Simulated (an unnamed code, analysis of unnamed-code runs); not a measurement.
# F+ centre in corundum: hyperfine coupling, HSE06 on PBE structures, part 2 of 2

Subject: F+ centre in corundum. Wanted: its hyperfine coupling, in one set-up (HSE06 on PBE structures, 120-site cell, PBE lattice, 420 eV, k: the single point 1/4 1/4 1/4 then the zone centre alone). The model is a cell of 120 host atoms with 1 O taken out. The isotropic coupling follows from the spin density at the nucleus, the nuclear g-factor and the total spin. Exact exchange opens the gap, stiffens bonds and lessens the self-interaction error, at many times the cost.

unnamed code; HSE06 on PBE structures, 120-site cell, PBE lattice, 420 eV, k: the single point 1/4 1/4 1/4 then the zone centre alone.

So far: The starting structure; Relaxation, charge +1.

## 2. Relaxation, charge +1 (continued)

Level of this step: plane-wave PAW DFT, PBE; relaxation of all atoms of a defect supercell (unnamed code).

The steps of the relaxation:

| step | energy less that of the first step (eV) | largest force component (eV/Å) |
| --- | --- | --- |
| 1 | 0.0000 | 1.8617 |
| 2 | -0.6561 | 0.5953 |
| 3 | -0.7979 | 0.1542 |
| 4 | -0.8072 | 0.0166 |
| 5 | -0.8072 | 0.0167 |

The atoms that moved most (Å):

| atom | dx | dy | dz | length |
| --- | --- | --- | --- | --- |
| Al35 | -0.038 | 0.090 | 0.069 | 0.120 |
| Al90 | 0.097 | 0.012 | -0.069 | 0.120 |
| Al11 | -0.047 | -0.059 | 0.068 | 0.101 |
| Al8 | -0.027 | -0.070 | -0.068 | 0.101 |
| O22 | 0.056 | 0.028 | 0.007 | 0.063 |
| O26 | -0.003 | 0.062 | -0.007 | 0.063 |
| O18 | -0.019 | 0.032 | -0.037 | 0.052 |
| O42 | 0.037 | -0.001 | 0.037 | 0.052 |

Neighbours of the ideal centre at the end:

| atom | distance (Å) |
| --- | --- |
| Al90 | 1.993 |
| Al35 | 1.993 |
| Al8 | 2.092 |
| Al11 | 2.092 |
| O22 | 2.488 |
| O26 | 2.488 |
| O49 | 2.619 |
| O21 | 2.619 |

Numbers from this step:

```yaml
free_energy: -66274.0533 eV
total_moment: 1 μB
integral_of_the_absolute_spin_density: 1.040 μB
spin_contamination: 0.002145
```

The relaxation ends 6.8 meV an atom lower, with a largest force component of 0.017 eV/Å.

## 3. Contact spin densities

The relaxed structure is kept, and the final numbers are taken at the final level and k-points.

This step: plane-wave PAW DFT, HSE06; single point of a defect supercell on the structure relaxed with PBE.

Contents of point/input.yaml:

```yaml
crystal:
  lattice:
    - [9.61742617, 0.0, 0.0]
    - [-4.80871308, 8.32893538, 0.0]
    - [0.0, 0.0, 13.12350531]
  atoms:
    - { symbol: Al, position: [-0.000736565, -0.001653539, 0.351758807] }
    - { symbol: Al, position: [0.16636154, 0.332893165, 0.018569541] }
[... 5 atom lines left out ...]
    - { symbol: Al, position: [0.159633218, 0.324953765, 0.309352149] }
[... 2 atom lines left out ...]
    - { symbol: Al, position: [0.158285, 0.326297329, 0.523980205] }
[... 6 atom lines left out ...]
    - { symbol: O, position: [0.333273635, 0.323596792, 0.58051618] }
[... 2 atom lines left out ...]
    - { symbol: O, position: [0.346975831, 0.348327871, 0.251814901] }
    - { symbol: O, position: [0.021061557, 0.336737202, 0.417165385] }
[... 3 atom lines left out ...]
    - { symbol: O, position: [0.170068146, 0.187725434, 0.416166904] }
[... 8 atom lines left out ...]
    - { symbol: Al, position: [0.334720377, 0.677444357, 0.486452304] }
[... 6 atom lines left out ...]
    - { symbol: O, position: [0.1569272, 0.499939658, 0.252818191] }
[... 1 atom line left out ...]
    - { symbol: O, position: [0.484857056, 0.666185588, 0.581540625] }
[... 4 atom lines left out ...]
    - { symbol: O, position: [0.181662322, 0.513640941, 0.581519087] }
[... 40 atom lines left out ...]
    - { symbol: Al, position: [0.510774764, 0.501383514, 0.346882776] }
[... 14 atom lines left out ...]
    - { symbol: O, position: [0.499518465, 0.651524673, 0.25179439] }
[... 13 atom lines left out ...]
    - { symbol: O, position: [0.986551252, 0.819144725, 0.083447982] }
total_charge: 1
basis:
  ecutwfc: 420
  xc_grid: 2
hamiltonian:
  xc: hse06
kpoints:
  mp_grid: { grid: [1, 1, 1] }
magnetization:
  spin_polarized: true
  initial_magnetization: 1
  spin_locking: { lock_magnetization: hard }
scf:
  occupations: { method: fermi_dirac, width: 0.01 }
  max_iter: 120
output:
  forces: true
  efg: {}
  eigenvalues: true
checkpoint:
  read: "../relax.run"
```

Command:

```bash
$ dft run input.yaml --threads 4 --pin off --max-ram 7536MiB --backend cpu --events-out ev --progress --plain --runs-dir out
```

Numbers of over 12 decimals in the logs are rounded to 6 here.

The log of the run:

```text
[...]
Warning: the atoms were moved onto the symmetric positions of the space group found under crystal.symmetry.tolerance 1.0e-5 (fractional; [...]
Warning: checkpoint.read: the run can stay near the saved state's solution: 89 site(s) moved relative to the saved geometry (max |Δs| = 2.103e-6 fractional); [...]
Warning: checkpoint.read: hamiltonian.xc differs: saved pbe, current hse06; the SCF iterates under this deck's functional from the saved state
exact exchange: scf.exx.singularity resolves to wigner_seitz, which cuts the screened interaction at the faces of the exchange supercell's Wigner-Seitz cell, so that each pair interacts once, at the shortest of its separations (the periodic images that this [...]
[...]
Crystal: 119 atoms, lattice volume = 1051.231 Å³
Basis set: ecut = 420 eV, 20497 PW (Γ), exchange–correlation on 144×144×180 points (8 copies of the dense FFT grid, shifted against one another)
[...]
atom  21  O  V_zz =    -4.996797   η = 0.6711   by run symmetry: allowed
[...]
atom  22  O  V_zz =    -4.550664   η = 0.3452   by run symmetry: allowed
[...]
atom  26  O  V_zz =    -4.550664   η = 0.3452   by run symmetry: allowed
[...]
atom  35  Al V_zz =    +2.295326   η = 0.2875   by run symmetry: allowed
[...]
atom  42  O  V_zz =    -3.927100   η = 0.6472   by run symmetry: allowed
[...]
atom  49  O  V_zz =    -4.996797   η = 0.6711   by run symmetry: allowed
[...]
atom  90  Al V_zz =    +2.295326   η = 0.2875   by run symmetry: allowed
[...]
--- Band table (eV) ---
[...]
[key lines of the parts left out:]
Magnetization: 1.0000 μB (285.0000 up, 284.0000 down)
Free energy (F): -66289.104982 eV
Fermi energy:    10.121877 (↑ 11.384237, ↓ 8.688744) eV
```

The job ended after 11 min (4 threads of Arm Neoverse V1, shared host; peak memory 4.4 GiB).

In the SCF lines HF is the Harris–Foulkes energy and dr2 the Hartree energy of the density residual, in eV; the loop may stop once dr2 is under the threshold and the program's other checks hold. Hψ counts applications of the Hamiltonian.

This step gave:

| Item | Value |
| --- | --- |
| free energy | -66289.1050 eV |
| total moment | 1 μB |
| integral of the absolute spin density | 1.056 μB |
| spin contamination | 0.001556 |

The atoms' spheres hold 0.26 of the 1 μB, none over 0.03 μB.

Isotropic hyperfine couplings from the contact spin densities (Fermi contact term with core polarisation, no dipolar part), the largest:

| atom | isotope | distance from the centre (Å) | contact spin density (e/Å³) | A (MHz) |
| --- | --- | --- | --- | --- |
| Al35 | 27Al | 1.99 | 0.902 | 155.8 |
| Al90 | 27Al | 1.99 | 0.902 | 155.8 |
| Al8 | 27Al | 2.09 | 0.194 | 33.6 |
| Al11 | 27Al | 2.09 | 0.194 | 33.6 |
| O21 | 17O | 2.62 | 0.314 | -28.2 |
| O49 | 17O | 2.62 | 0.314 | -28.2 |
| O22 | 17O | 2.49 | 0.302 | -27.1 |
| O26 | 17O | 2.49 | 0.302 | -27.1 |
| O44 | 17O | 2.73 | 0.184 | -16.5 |
| O105 | 17O | 2.73 | 0.184 | -16.5 |

## 4. Results

```json
{
  "27Al, the pair with the larger coupling": "155.8 MHz",
  "27Al, the pair with the smaller coupling": "33.6 MHz",
  "integral of the absolute spin density": "1.06 μB",
  "time of the whole chain": "15 min on 4 threads"
}
```

27Al, the pair with the larger coupling: computed 155.8 MHz, measured 147 MHz; 8.8 MHz (6 %) above the measurement. 27Al, the pair with the smaller coupling: computed 33.6 MHz, measured 29.8 MHz; 3.8 MHz (13 %) above the measurement. Only the isotropic (Fermi contact) part is computed, with core polarisation; no vibrational averaging. Limits: the zone centre alone is a coarse sampling for this cell; the structure comes from another functional than the final numbers.

[Logs are printed without paths, hosts, clocks, repeated set-up lines and the standing remarks that a program may print on its own settings, such as how far it seeks lower states.]

[Hosts, paths, dates, database ids (printed as entryN), source tags and the programs' standing remarks are cut or masked in the printed files.]

[For some hosts the program warned that the k-mesh of the response run may be too coarse for force constants and the static dielectric constant; such warnings are not shown here.]
